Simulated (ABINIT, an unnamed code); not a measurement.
# LiH2N (P-42_1m): bands and cutoff in G0W0 with ABINIT

Wanted: a converged G0W0 gap of LiH2N (P-42_1m), or an estimate of the limit.

Program: ABINIT 10.8.3. Level of theory: LDA and many-body steps on it, plane waves. Results are calculated unless marked as measured.

Report form: the programs' logs are mostly left out.

**1. The structure**

It takes space group P-42_1m (No. 113, tetragonal). Conventional cell: a = 3.550 Å, b = 3.550 Å, c = 4.748 Å, α = 90.00°, β = 90.00°, γ = 90.00°. Nearest to Li lie 4 N at 2.06 Å. Nearest to H lie 1 N at 1.02 Å. Nearest to N lie 2 H at 1.02 Å and 4 Li at 2.06 Å. Farther neighbours and most contacts between anions are not listed.

The cell and positions are those that the Materials Project relaxed with its own functionals (PBE, PBE+U or r2SCAN), kept fixed.

**2. Empty states on the mesh, 4×4×2 mesh, 115 bands**

This step: ABINIT 10.8.3; DFT, LDA, plane waves, norm-conserving pseudopotentials.

The sums over transitions need many empty states on a uniform mesh; this step solves for them.

File run.abi:

```
acell 3*1.0 Angstrom
rprim 
  3.549629640000 0.000000000000 0.000000000000
  0.000000000000 3.549629640000 0.000000000000
  0.000000000000 0.000000000000 4.747717750000
ntypat 3
znucl 3 1 7
natom 8
typat 1 1 2 2 2 2 3 3
xred 
  0.500000000000 0.500000000000 0.000000000000
  0.000000000000 0.000000000000 0.000000000000
  0.155680380000 0.655680380000 0.640877360000
  0.344319620000 0.155680380000 0.359122640000
  0.844319620000 0.344319620000 0.640877360000
  0.655680380000 0.844319620000 0.359122640000
  0.000000000000 0.500000000000 0.780522380000
  0.500000000000 0.000000000000 0.219477620000
pp_dirpath "pseudos"
pseudos "Li.upf, H.upf, N.upf"
ecut 36
ngkpt 4 4 2
nshiftk 1
shiftk 0 0 0
kptopt 1
chksymbreak 0
irdden 1
istwfk *1
nband 115
prtvol 0
optdriver 6
gwr_task "HDIAGO"
paral_kgb 0
occopt 1
indata_prefix "in"
outdata_prefix "out"
tmpdata_prefix "tmp"
```

The run is started by

```console
$ OMP_NUM_THREADS=1 mpirun -n 4 abinit run.abi > log
```

The job ended after 2.8 min (4 MPI ranks of Intel Xeon Platinum 8259CL at 2.50GHz (Skylake/Cascade Lake), shared host; peak memory 4 GiB).

Numbers from this step:

| Property | Result |
| --- | --- |
| gap | 3.308 eV |
| k of the valence top | 0, 0, 0 |
| k of the conduction bottom | 0, 0, 0 |
| least direct gap | 3.308 eV |
| k points computed | 12 |
| lowest point of the top converged band, above the valence top | 72.5605 eV |

On this mesh the gap is 3.308 eV.

The density comes from a self-consistent run that is not shown.

**3. Screening, 4×4×2 mesh, 22 bands, screening to 62.6 eV**

The RPA dielectric matrix is built and inverted for each q.

This step: RPA screening on LDA, plane waves, norm-conserving pseudopotentials.

run.abi, as its differences from that of step 2:

```diff
@@ -26,10 +26,11 @@
 chksymbreak 0
-irdden 1
 istwfk *1
-nband 115
-prtvol 0
-optdriver 6
-gwr_task "HDIAGO"
-paral_kgb 0
 occopt 1
+irdwfk 1
+optdriver 3
+nband 22
+ecuteps 2.3
+inclvkb 2
+awtr 1
+symchi 1
 indata_prefix "in"
```

It took 7.6 s on 4 MPI ranks; peak memory 0.56 GiB.

Numbers from this step:

```yaml
eps_infinity_with_local_fields_on_this_mesh_along_the_program_s_q_direction: 2.769
the_same_without_local_fields: 2.983
plasma_frequency: 21.47 eV
plane_waves_in_the_screening_matrix: 67
```

Local fields lower ε∞ by 7 %. On a Γ-centred mesh this coarse the value itself is usually too large, while a short band sum pulls it down.

**4. 22 bands, 62.6 eV**

The self-energy is evaluated for the states that the input lists, and the levels follow from it, in one-shot runs by the linearised quasiparticle equation.

This step: G0W0 on LDA, plane waves, norm-conserving pseudopotentials.

run.abi, as its differences from that of step 3:

```diff
@@ -29,8 +29,15 @@
 irdwfk 1
-optdriver 3
+optdriver 4
 nband 22
+gwcalctyp 0
+ecutsigx 36
+symsigma 1
+nkptgw 1
+kptgw 
+  0.0000000000 0.0000000000 0.0000000000
+bdgw 
+  9 12
 ecuteps 2.3
-inclvkb 2
-awtr 1
-symchi 1
+irdscr 1
+ppmodel 1
 indata_prefix "in"
```

It took 4.1 s on 4 MPI ranks; peak memory 0.44 GiB; 15 s of CPU time.

This step gave:

| Quantity | Value |
| --- | --- |
| G0W0 gap on the points computed | 5.695 eV |
| starting gap on the mesh | 3.308 eV |
| k of the valence top | 0, 0, 0 |
| k of the conduction bottom | 0, 0, 0 |
| Z at the valence top | 0.796 |
| Z at the conduction bottom | 0.849 |
| least direct G0W0 gap on the computed points | 5.695 eV |

The gap on the mesh goes from 3.31 eV to 5.69 eV, a correction of +2.39 eV.

**5. Screening, 4×4×2 mesh, 49 bands, screening to 114.3 eV**

This step: RPA screening on LDA, plane waves, norm-conserving pseudopotentials.

run.abi, as its differences from that of step 4:

```diff
@@ -29,15 +29,8 @@
 irdwfk 1
-optdriver 4
-nband 22
-gwcalctyp 0
-ecutsigx 36
-symsigma 1
-nkptgw 1
-kptgw 
-  0.0000000000 0.0000000000 0.0000000000
-bdgw 
-  9 12
-ecuteps 2.3
-irdscr 1
-ppmodel 1
+optdriver 3
+nband 49
+ecuteps 4.2
+inclvkb 2
+awtr 1
+symchi 1
 indata_prefix "in"
```

It took 25 s on 4 MPI ranks; peak memory 0.89 GiB.

Numbers from this step:

* ε∞ with local fields, on this mesh, along the program's q direction: 2.792
* the same without local fields: 3.107
* plasma frequency: 21.47 eV
* plane waves in the screening matrix: 157

**6. 49 bands, 114.3 eV**

This step: G0W0 on LDA, plane waves, norm-conserving pseudopotentials.

run.abi, as its differences from that of step 5:

```diff
@@ -29,8 +29,15 @@
 irdwfk 1
-optdriver 3
+optdriver 4
 nband 49
+gwcalctyp 0
+ecutsigx 36
+symsigma 1
+nkptgw 1
+kptgw 
+  0.0000000000 0.0000000000 0.0000000000
+bdgw 
+  9 12
 ecuteps 4.2
-inclvkb 2
-awtr 1
-symchi 1
+irdscr 1
+ppmodel 1
 indata_prefix "in"
```

It took 5 s on 4 MPI ranks; peak memory 0.64 GiB.

Numbers from this step:

* G0W0 gap on the points computed: 5.564 eV
* starting gap on the mesh: 3.308 eV
* k of the valence top: 0, 0, 0
* k of the conduction bottom: 0, 0, 0
* Z at the valence top: 0.795
* Z at the conduction bottom: 0.844
* least direct G0W0 gap on the computed points: 5.564 eV

Against G0W0 in ABINIT (4×4×2 mesh, 22 bands, screening to 62.6 eV, Godby-Needs plasmon pole), the gap moves by −0.131 eV.

**7. Screening, 4×4×2 mesh, 107 bands, screening to 176.9 eV**

This step: RPA screening on LDA, plane waves, norm-conserving pseudopotentials.

run.abi, as its differences from that of step 6:

```diff
@@ -29,15 +29,8 @@
 irdwfk 1
-optdriver 4
-nband 49
-gwcalctyp 0
-ecutsigx 36
-symsigma 1
-nkptgw 1
-kptgw 
-  0.0000000000 0.0000000000 0.0000000000
-bdgw 
-  9 12
-ecuteps 4.2
-irdscr 1
-ppmodel 1
+optdriver 3
+nband 107
+ecuteps 6.5
+inclvkb 2
+awtr 1
+symchi 1
 indata_prefix "in"
```

It took 86 s on 4 MPI ranks; peak memory 1.4 GiB.

Numbers from this step:

```yaml
eps_infinity_with_local_fields_on_this_mesh_along_the_program_s_q_direction: 2.784
the_same_without_local_fields: 3.122
plasma_frequency: 21.47 eV
plane_waves_in_the_screening_matrix: 311
```

**8. 107 bands, 176.9 eV**

This step: G0W0 on LDA, plane waves, norm-conserving pseudopotentials.

run.abi, as its differences from that of step 7:

```diff
@@ -29,8 +29,15 @@
 irdwfk 1
-optdriver 3
+optdriver 4
 nband 107
+gwcalctyp 0
+ecutsigx 36
+symsigma 1
+nkptgw 1
+kptgw 
+  0.0000000000 0.0000000000 0.0000000000
+bdgw 
+  9 12
 ecuteps 6.5
-inclvkb 2
-awtr 1
-symchi 1
+irdscr 1
+ppmodel 1
 indata_prefix "in"
```

The job ended after 12 s (4 MPI ranks; peak memory 1.2 GiB).

This step gave:

| Quantity | Value |
| --- | --- |
| G0W0 gap on the points computed | 5.693 eV |
| starting gap on the mesh | 3.308 eV |
| k of the valence top | 0, 0, 0 |
| k of the conduction bottom | 0, 0, 0 |
| least direct G0W0 gap on the computed points | 5.693 eV |

Against G0W0 in ABINIT (4×4×2 mesh, 49 bands, screening to 114.3 eV, Godby-Needs plasmon pole), the gap moves by +0.129 eV.

**9. Side by side**

Times are wall times on 4 MPI ranks of Intel Xeon Platinum 8259CL at 2.50GHz (Skylake/Cascade Lake), shared host, good to a factor of about two. A run's time includes the screening step that it read.

```
                run   mesh  bands  screening cutoff (eV)  DFT gap (eV)  gap on the mesh (eV)  direct (eV)  ε∞ used  time
  22 bands, 62.6 eV  4×4×2     22                   62.6         3.308                 5.695        5.695     2.77  12 s
 49 bands, 114.3 eV  4×4×2     49                  114.3         3.308                 5.564        5.564     2.79  30 s
107 bands, 176.9 eV  4×4×2    107                  176.9         3.308                 5.693        5.693     2.78  98 s
```

**10. Outcome**

```yaml
22_bands_62p6_ev: 5.695 eV
49_bands_114p3_ev: 5.564 eV
107_bands_176p9_ev: 5.693 eV
known_limits: not at the basis limit; coarse k mesh
```

**Reading.** From the first rung to the last the gap moves by −0.002 eV for 8.4 times the time. The gap turns back along the series, so no limit is drawn from it. In the G0W0 runs levels were corrected at 1 k point alone, so a gap called «on the mesh» is the least over those, and an edge elsewhere would be missed. The 4×4×2 mesh is coarse for this cell, which bears on the long-range parts of exchange and screening.

[Paths, hosts, dates, memory and timing lines, banners, echoed tables and standing remarks are left out of the program output.]

[Logs are printed without paths, hosts, clocks, repeated set-up lines and the standing remarks that a program may print on its own settings, such as how far it seeks lower states.]

[Runs of the session that timed out or met a known fault of the program may be left out.]

[Hosts, paths, dates, database ids (printed as entryN), source tags and the programs' standing remarks are cut or masked in the printed files.]

[G0W0 gaps are taken among the corrected bands and points alone; a level outside them can change the order at an edge.]

[Where the unnamed code stands beside ABINIT at settings called matched, ABINIT's density can come from a denser mesh and the files from another edition; pairs whose starting gaps differed by over 0.03 eV were left out, so agreement reads better than it is.]
